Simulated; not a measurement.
# Magnetic state of hypothetical TlCrO2 from several starts, part 2 of 2

Wanted: the moments of hypothetical TlCrO2 and the energy of each order that was tried.

Plane-wave spin-polarised DFT; first run at PBEsol with U = 2.1 eV on Cr d; each input names its own settings.

So far, largest site moment (μB): step 4 (start 1: ferro +) 2.41.

**5. Order 2, typed as antiferro q=(0,0,1/2) +−**

Level of this step: PBEsol with U = 2.1 eV on Cr d; plane-wave spin-polarised DFT, collinear, default PAW files, self-consistent single point.

Wavevectors q are in fractions of the reciprocal vectors of the first cell as typed.

Now an order with opposed moments, at the same cutoff and smearing.

To compare like with like, the orbital state of the lowest run so far is carried over.

The cell is doubled to 8 atoms to hold this order.

File input.yaml:

```yaml
crystal:
  lattice:
    - [3.04091968, -2.4e-07, 0.0]
    - [-1.52045963, 2.63351382, 0.0]
    - [0.0, 0.0, 12.99686034]
  atoms:
    - { symbol: Cr, position: [0.0, 0.0, 0.25], spin: 3.0 }
    - { symbol: Cr, position: [0.0, 0.0, 0.75], spin: -3.0 }
    - { symbol: Tl, position: [0.0, 0.0, 0.0] }
    - { symbol: Tl, position: [0.0, 0.0, 0.5] }
    - { symbol: O, position: [0.66666667, 0.33333333, 0.32493376] }
    - { symbol: O, position: [0.66666667, 0.33333333, 0.82493376] }
    - { symbol: O, position: [0.33333333, 0.66666667, 0.17506624] }
    - { symbol: O, position: [0.33333333, 0.66666667, 0.67506624] }
magnetization:
  spin_polarized: true
kpoints:
  mp_grid: { grid: [8, 8, 2] }
hamiltonian:
  xc: pbesol
  hubbard:
    occupation_matrices:
      a0_more:
        matrix:
          - [0.9389, 0.0, 0.0, 0.0, 0.0]
          - [0.0, 0.6181, 0.0, 0.0, 0.2964]
          - [0.0, 0.0, 0.6181, 0.2964, 0.0]
          - [0.0, 0.0, 0.2964, 0.722, 0.0]
          - [0.0, 0.2964, 0.0, 0.0, 0.722]
      a0_less:
        matrix:
          - [0.0879, 0.0, 0.0, 0.0, 0.0]
          - [0.0, 0.1761, 0.0, 0.0, -0.076]
          - [0.0, 0.0, 0.1761, -0.076, 0.0]
          - [0.0, 0.0, -0.076, 0.1622, 0.0]
          - [0.0, -0.076, 0.0, 0.0, 0.1622]
    sites:
      - { site: 0, l: d, u_eff: 2.1, starting_ns: [{ spin: up, occupation_matrix: a0_more }, { spin: down, occupation_matrix: a0_less }] }
      - { site: 1, l: d, u_eff: 2.1, starting_ns: [{ spin: up, occupation_matrix: a0_less }, { spin: down, occupation_matrix: a0_more }] }
scf:
  occupations: { method: fermi_dirac, width: 0.1 }
  lower_state_search: "off"
checkpoint:
  write: ground.run
  compress: false
  write_wavefunctions: false
  write_every: 100000
```

Launch:

```sh
> dft run input.yaml --threads 2 --pin off --max-ram 5120MiB --backend cpu --events-out ev --progress --plain --runs-dir out
```

Numbers of over 12 decimals in the logs are rounded to 6 here.

The log of the run:

```text
[...]
Crystal: 8 atoms, lattice volume = 104.083 Å³
Basis set: ecut = 420 eV, 2011 PW (Γ)
Bands: 51, of which v1, the nominal top of the filled ones, is band 39 counted from 1 (38 counted from 0)
Symmetry: 12 space group operations
[...]
k-points: 20 of 128
[...]
Starting moments: Σ|m| = 6 μB on 2 of 8 sites
Starting magnetic order: antiferromagnet; a translation exchanges its spin sublattices: spin-degenerate at every k-point
[...]
SCF iter   1: F=—  HF=-31539.632342 eV  |F-HF|=—  |Δ(HF+E_count)|=         —  Δρ=1.21e-1 (↑1.21e-1 ↓1.21e-1)  dr2=1.01e2  dr2_m=5.60e0  M=0.000 μB ∫|m|=3.771 μB  β_m=0.30  ethr=3.10e-3  ⟨swp⟩=6.0  Hψ=3730  notcnv=0  defer=7
[...]
SCF iter  15: F=-31531.239488 eV  HF=-31531.239488 eV  |F-HF|=1.46e-9  |Δ(HF+E_count)|=   1.23e-8  Δρ=9.30e-7 (↑9.30e-7 ↓9.30e-7)  dr2=2.74e-9  dr2_m=1.55e-10  M=0.000 μB ∫|m|=6.187 μB  ethr=1.28e-10  ⟨swp⟩=2.0  Hψ=1881  notcnv=0
SCF 1 converged in 15 iterations: F = -31531.239488 eV  dr2 = 2.74e-9
[...]
SCF converged after 15 iterations
Magnetization: 0.0000 μB (39.0000 up, 39.0000 down)
Absolute magnetization: 6.1904 μB (∫|ρ↑−ρ↓|, with the PAW one-centre terms)
[...]
Per-site moments (μB) at R_I (Å): [(2.406252, 0.828179), (-2.406252, 0.828179), (-6.427785091365173e-16, 1.185494), (5.224058244766889e-16, 1.185494), (-0.049706, 0.828179), (0.049706, 0.828179), (-0.049706, 0.828179), (0.049706, 0.828179)]
Free energy (F): -31531.239488 eV
[...]
Internal energy: -31531.183711 eV  (E = F + TS)
E sigma→0 (E₀):  -31531.211600 eV
Entropy (-TS):   -0.055778 eV (-6.972 meV/atom)
Fermi energy:    11.801739 eV
[...]
--- Specified on-site occupations, and those of the state reported ---
  electrons in the specified blocks: 8.7672 specified, 8.7677 found
  site 1 (l=d) ↓: largest change of an orbital's occupation 0.0010; electrons 3.6191 specified, 3.6174 found; spectral distance 0.0011
  site 0 (l=d) ↑: largest change of an orbital's occupation 0.0010; electrons 3.6191 specified, 3.6174 found; spectral distance 0.0011
[...]
Occupation matrices written to <dir>
```

The job ended after 5 s (2 threads of Arm Neoverse V2, shared host; peak memory 0.53 GiB).

Site moment by atom:

```csv
atom,site moment (μB)
Cr1,2.41
Cr2,-2.41
Tl3,0.00
Tl4,0.00
O5,-0.05
O6,0.05
O7,-0.05
O8,0.05
```

The run ends antiferromagnetic, with moments up to 2.41 μB, 0.447 meV an atom below the first run in free energy.

**6. Order 3, typed as antiferro q=(0,1/2,1/2) +−**

The density is converged from the given moments; the state reached depends on that start.

The shells start from the occupation matrices of the lowest run so far, in the hope that the orders share one orbital state.

This order needs a doubled cell of 8 atoms.

This run holds the same structure in another cell (b 3.041 → 6.082 Å, c 12.997 → 7.175 Å, α 90.0 → 64.9°, β 90.0 → 102.2°).

File input.yaml:

```yaml
crystal:
  lattice:
    - [3.04091968, -2.4e-07, 0.0]
    - [-3.04091926, 5.26702764, 0.0]
    - [-1.52045963, 2.63351382, 6.49843017]
  atoms:
    - { symbol: Cr, position: [0.0, 0.75, 0.5], spin: 3.0 }
    - { symbol: Cr, position: [0.0, 0.25, 0.5], spin: -3.0 }
    - { symbol: Tl, position: [0.0, 0.0, 0.0] }
    - { symbol: Tl, position: [0.0, 0.5, 0.0] }
    - { symbol: O, position: [0.66666667, 0.841732905, 0.64986752] }
    - { symbol: O, position: [0.66666667, 0.341732905, 0.64986752] }
    - { symbol: O, position: [0.33333333, 0.158267095, 0.35013248] }
    - { symbol: O, position: [0.33333333, 0.658267095, 0.35013248] }
magnetization:
  spin_polarized: true
kpoints:
  mp_grid: { grid: [8, 8, 8] }
hamiltonian:
  xc: pbesol
  hubbard:
    occupation_matrices:
      a0_more:
        matrix:
          - [0.9388, 0.0, 0.0, 0.0, 0.0]
          - [0.0, 0.6174, 0.0, 0.0, 0.2959]
          - [0.0, 0.0, 0.6174, 0.2959, 0.0]
          - [0.0, 0.0, 0.2959, 0.722, 0.0]
          - [0.0, 0.2959, 0.0, 0.0, 0.722]
      a0_less:
        matrix:
          - [0.0882, 0.0, 0.0, 0.0, 0.0]
          - [0.0, 0.1765, 0.0, 0.0, -0.0761]
          - [0.0, 0.0, 0.1765, -0.0761, 0.0]
          - [0.0, 0.0, -0.0761, 0.1626, 0.0]
          - [0.0, -0.0761, 0.0, 0.0, 0.1626]
    sites:
      - { site: 0, l: d, u_eff: 2.1, starting_ns: [{ spin: up, occupation_matrix: a0_more }, { spin: down, occupation_matrix: a0_less }] }
      - { site: 1, l: d, u_eff: 2.1, starting_ns: [{ spin: up, occupation_matrix: a0_less }, { spin: down, occupation_matrix: a0_more }] }
scf:
  occupations: { method: fermi_dirac, width: 0.1 }
  lower_state_search: "off"
checkpoint:
  write: ground.run
  compress: false
  write_wavefunctions: false
  write_every: 100000
```

The log of the run:

```text
[...]
Crystal: 8 atoms, lattice volume = 104.083 Å³
Basis set: ecut = 420 eV, 2021 PW (Γ)
Bands: 51, of which v1, the nominal top of the filled ones, is band 39 counted from 1 (38 counted from 0)
Symmetry: 4 space group operations
[...]
k-points: 150 of 512
[...]
Starting moments: Σ|m| = 6 μB on 2 of 8 sites
[...]
Free energy (F): -31531.182827 eV
[...]
Internal energy: -31531.120728 eV  (E = F + TS)
E sigma→0 (E₀):  -31531.151777 eV
Entropy (-TS):   -0.062098 eV (-7.762 meV/atom)
Fermi energy:    11.639911 eV
[...]
--- Specified on-site occupations, and those of the state reported ---
  electrons in the specified blocks: 8.7680 specified, 8.7690 found
[...]
Occupation matrices written to <dir>
[key lines of the parts left out:]
SCF converged after 17 iterations
Magnetization: -0.0000 μB (39.0000 up, 39.0000 down)
```

Elapsed: 66 s, on 2 threads; peak memory 1.4 GiB; 2.2 min of CPU time.

Site moment by atom:

```
atom  site moment (μB)
 Cr1              2.36
 Cr2             -2.36
 Tl3              0.00
 Tl4              0.00
  O5             -0.01
  O6              0.01
  O7              0.01
  O8             -0.01
```

The run ends antiferromagnetic, with moments up to 2.36 μB, 6.64 meV an atom above the first run in free energy.

**7. Run 4 (antiferro q=(0,1/2,0) +−)**

The density is converged from the given moments; the state reached depends on that start.

The shells start from the occupation matrices of the lowest run so far, in the hope that the orders share one orbital state.

This order needs a doubled cell of 8 atoms.

This run holds the same structure in another cell (c 7.175 → 6.498 Å, α 64.9 → 90.0°, β 102.2 → 90.0°).

input.yaml, the sections that differ from step 6:

```yaml
crystal:
  lattice:
    - [3.04091968, -2.4e-07, 0.0]
    - [-3.04091926, 5.26702764, 0.0]
    - [0.0, 0.0, 6.49843017]
  atoms:
    - { symbol: Cr, position: [0.0, 0.0, 0.5], spin: 3.0 }
    - { symbol: Cr, position: [0.0, 0.5, 0.5], spin: -3.0 }
    - { symbol: Tl, position: [0.0, 0.0, 0.0] }
    - { symbol: Tl, position: [0.0, 0.5, 0.0] }
    - { symbol: O, position: [0.66666667, 0.166666665, 0.64986752] }
    - { symbol: O, position: [0.66666667, 0.666666665, 0.64986752] }
    - { symbol: O, position: [0.33333333, 0.333333335, 0.35013248] }
    - { symbol: O, position: [0.33333333, 0.833333335, 0.35013248] }
kpoints:
  mp_grid: { grid: [8, 4, 4] }
# magnetization, hamiltonian, scf, checkpoint: as in step 6
```

The log of the run:

```text
[...]
Crystal: 8 atoms, lattice volume = 104.083 Å³
Basis set: ecut = 420 eV, 2003 PW (Γ)
Bands: 51, of which v1, the nominal top of the filled ones, is band 39 counted from 1 (38 counted from 0)
Symmetry: 4 space group operations
[...]
k-points: 46 of 128
[...]
Starting moments: Σ|m| = 6 μB on 2 of 8 sites
[...]
Free energy (F): -31531.188115 eV
[...]
Internal energy: -31531.132441 eV  (E = F + TS)
E sigma→0 (E₀):  -31531.160278 eV
Entropy (-TS):   -0.055674 eV (-6.959 meV/atom)
Fermi energy:    11.634538 eV
[...]
--- Specified on-site occupations, and those of the state reported ---
  electrons in the specified blocks: 8.7680 specified, 8.7698 found
[...]
Occupation matrices written to <dir>
[key lines of the parts left out:]
SCF converged after 17 iterations
Magnetization: -0.0000 μB (39.0000 up, 39.0000 down)
```

The job ended after 19 s (2 threads; peak memory 0.71 GiB).

The run ends antiferromagnetic, with moments up to 2.36 μB, 5.98 meV an atom above the first run in free energy.

**8. Order 5, typed as ferro +**

An open shell under U can end in several orbital states, so this order is run again from the occupation matrices of the lowest run so far.

File input.yaml:

```yaml
crystal:
  lattice:
    - [3.04091968, -2.4e-07, 0.0]
    - [-1.52045963, 2.63351382, 0.0]
    - [0.0, 0.0, 6.49843017]
  atoms:
    - { symbol: Cr, position: [0.0, 0.0, 0.5], spin: 3.0 }
    - { symbol: Tl, position: [0.0, 0.0, 0.0] }
    - { symbol: O, position: [0.66666667, 0.33333333, 0.64986752] }
    - { symbol: O, position: [0.33333333, 0.66666667, 0.35013248] }
magnetization:
  spin_polarized: true
kpoints:
  mp_grid: { grid: [8, 8, 4] }
hamiltonian:
  xc: pbesol
  hubbard:
    occupation_matrices:
      a0_more:
        matrix:
          - [0.9388, 0.0, 0.0, 0.0, 0.0]
          - [0.0, 0.6174, 0.0, 0.0, 0.2959]
          - [0.0, 0.0, 0.6174, 0.2959, 0.0]
          - [0.0, 0.0, 0.2959, 0.722, 0.0]
          - [0.0, 0.2959, 0.0, 0.0, 0.722]
      a0_less:
        matrix:
          - [0.0882, 0.0, 0.0, 0.0, 0.0]
          - [0.0, 0.1765, 0.0, 0.0, -0.0761]
          - [0.0, 0.0, 0.1765, -0.0761, 0.0]
          - [0.0, 0.0, -0.0761, 0.1626, 0.0]
          - [0.0, -0.0761, 0.0, 0.0, 0.1626]
    sites:
      - { site: 0, l: d, u_eff: 2.1, starting_ns: [{ spin: up, occupation_matrix: a0_more }, { spin: down, occupation_matrix: a0_less }] }
scf:
  occupations: { method: fermi_dirac, width: 0.1 }
  lower_state_search: "off"
checkpoint:
  write: ground.run
  compress: false
  write_wavefunctions: false
  write_every: 100000
```

The log of the run:

```text
[...]
Crystal: 4 atoms, lattice volume = 52.041 Å³
Basis set: ecut = 420 eV, 993 PW (Γ)
Bands: 26, of which v1, the nominal top of the filled ones, is band 20 counted from 1 (19 counted from 0)
Symmetry: 12 space group operations
[...]
k-points: 35 of 256
[...]
Starting moments: Σ|m| = 3 μB on 1 of 4 sites
[...]
Free energy (F): -15765.617958 eV
[...]
Internal energy: -15765.588986 eV  (E = F + TS)
E sigma→0 (E₀):  -15765.603472 eV
Entropy (-TS):   -0.028972 eV (-7.243 meV/atom)
Fermi energy:    11.813575 eV
[...]
--- Specified on-site occupations, and those of the state reported ---
  electrons in the specified blocks: 4.3840 specified, 4.3838 found
[...]
Occupation matrices written to <dir>
[key lines of the parts left out:]
SCF converged after 15 iterations
Magnetization: 2.8834 μB (20.9417 up, 18.0583 down)
```

Elapsed: 4.3 s, on 2 threads; peak memory 0.4 GiB.

The run ends ferromagnetic, with moments up to 2.41 μB.

It ends on the same state as the earlier run of this order.

**9. The states side by side**

Lowest of the starts tried; no proof of the ground state. Ranking, by row:

```csv
typed order,final state,order kept,energy over the lowest (meV an atom),energy (meV a magnetic atom),largest moment (μB),net moment (μB a cell),atoms
"antiferro q=(0,0,1/2) +-",antiferromagnetic,yes,0,0,2.406,0,8
ferro +,ferromagnetic,yes,0.447,1.786,2.409,2.883,4
"antiferro q=(0,1/2,0) +-",antiferromagnetic,yes,6.422,25.69,2.358,0,8
"antiferro q=(0,1/2,1/2) +-",antiferromagnetic,yes,7.083,28.33,2.356,0,8
```

**10. Against a Heisenberg model**

Couplings from a run on the lowest state (constrained moments), for some of the shells:

```csv
pair,distance (Å),mean J (meV),range within the shell (meV)
Cr–Cr,3.04,3.87,0
Cr–Cr,5.27,-0.0881,0
Cr–Cr,6.08,0.0722,0
Cr–Cr,6.50,0.244,0
Cr–Cr,7.17,-0.00274,0
Cr–Cr,8.05,-0.0516,0
Cr–Cr,8.36,-0.0539,0.14
Cr–Cr,8.90,0.0174,0
```

With E = −Σ J e·e over ordered pairs, summed pair by pair out to 10.96 Å, the orders cost (meV a magnetic atom):

| typed order | self-consistent | from the couplings |
| --- | --- | --- |
| antiferro q=(0,0,1/2) +- | 0.0 | 0.0 |
| ferro + | 1.8 | 0.9 |
| antiferro q=(0,1/2,0) +- | 25.7 | 29.0 |
| antiferro q=(0,1/2,1/2) +- | 28.3 | 31.1 |

**11. Outcome**

```json
{
  "lowest state found": "antiferromagnetic (typed antiferro q=(0,0,1/2) +−)",
  "largest site moment in that state": "2.41 μB",
  "net moment a cell in that state": "0 μB",
  "next state": "ferromagnetic, 1.79 meV a magnetic atom higher"
}
```

What this shows: Of the runs that finished, the antiferromagnetic state from the start «antiferro q=(0,0,1/2) +−» lies lowest, with moments up to 2.41 μB, 1.8 meV a magnetic atom below the next, a ferromagnetic state. The two lowest states lie so close that the mesh, the functional or spin–orbit coupling could swap them. The moments on Cr change by no more than 3 % between the orders, so they keep their size. The couplings rank the orders as the self-consistent runs do; the largest miss is 3.27 meV, on an order at 25.7 meV. These are free energies at a smearing of 0.1 eV. Over both relaxations the volume changed by -34.0 %. The shortest Cr–Cr distance went from 3.61 to 3.04 Å.

What this leaves open: The k meshes of the cells are not all equivalent, which blurs small differences. Only free energies at a smearing of 0.1 eV are compared; with states at the Fermi level the differences shift at zero width. Only the starts of this study were tried, which is no proof of the ground state: further patterns and wavevectors are not in the ranking. The program's own search for lower states was off in the run that this rests on. This state has no gap, for one spin at least. Whether the real crystal is a metal was not checked: correlation or a distortion that this level or cell lacks can open a gap in such compounds, and a U can create order in a metal. The compound is invented; its stability against other structures was not tested.

[Logs and program files are shortened in this print: banners, set-up blocks, solver, clock and traceback lines can be left out without a mark of their own.]

[Logs are printed without paths, hosts, clocks, repeated set-up lines and the standing remarks that a program may print on its own settings, such as how far it seeks lower states.]

[Hosts, paths, dates, database ids (printed as entryN), source tags and the programs' standing remarks are cut or masked in the printed files.]

[Where a cell is said to come from a database of computed structures, the database is the Materials Project.]
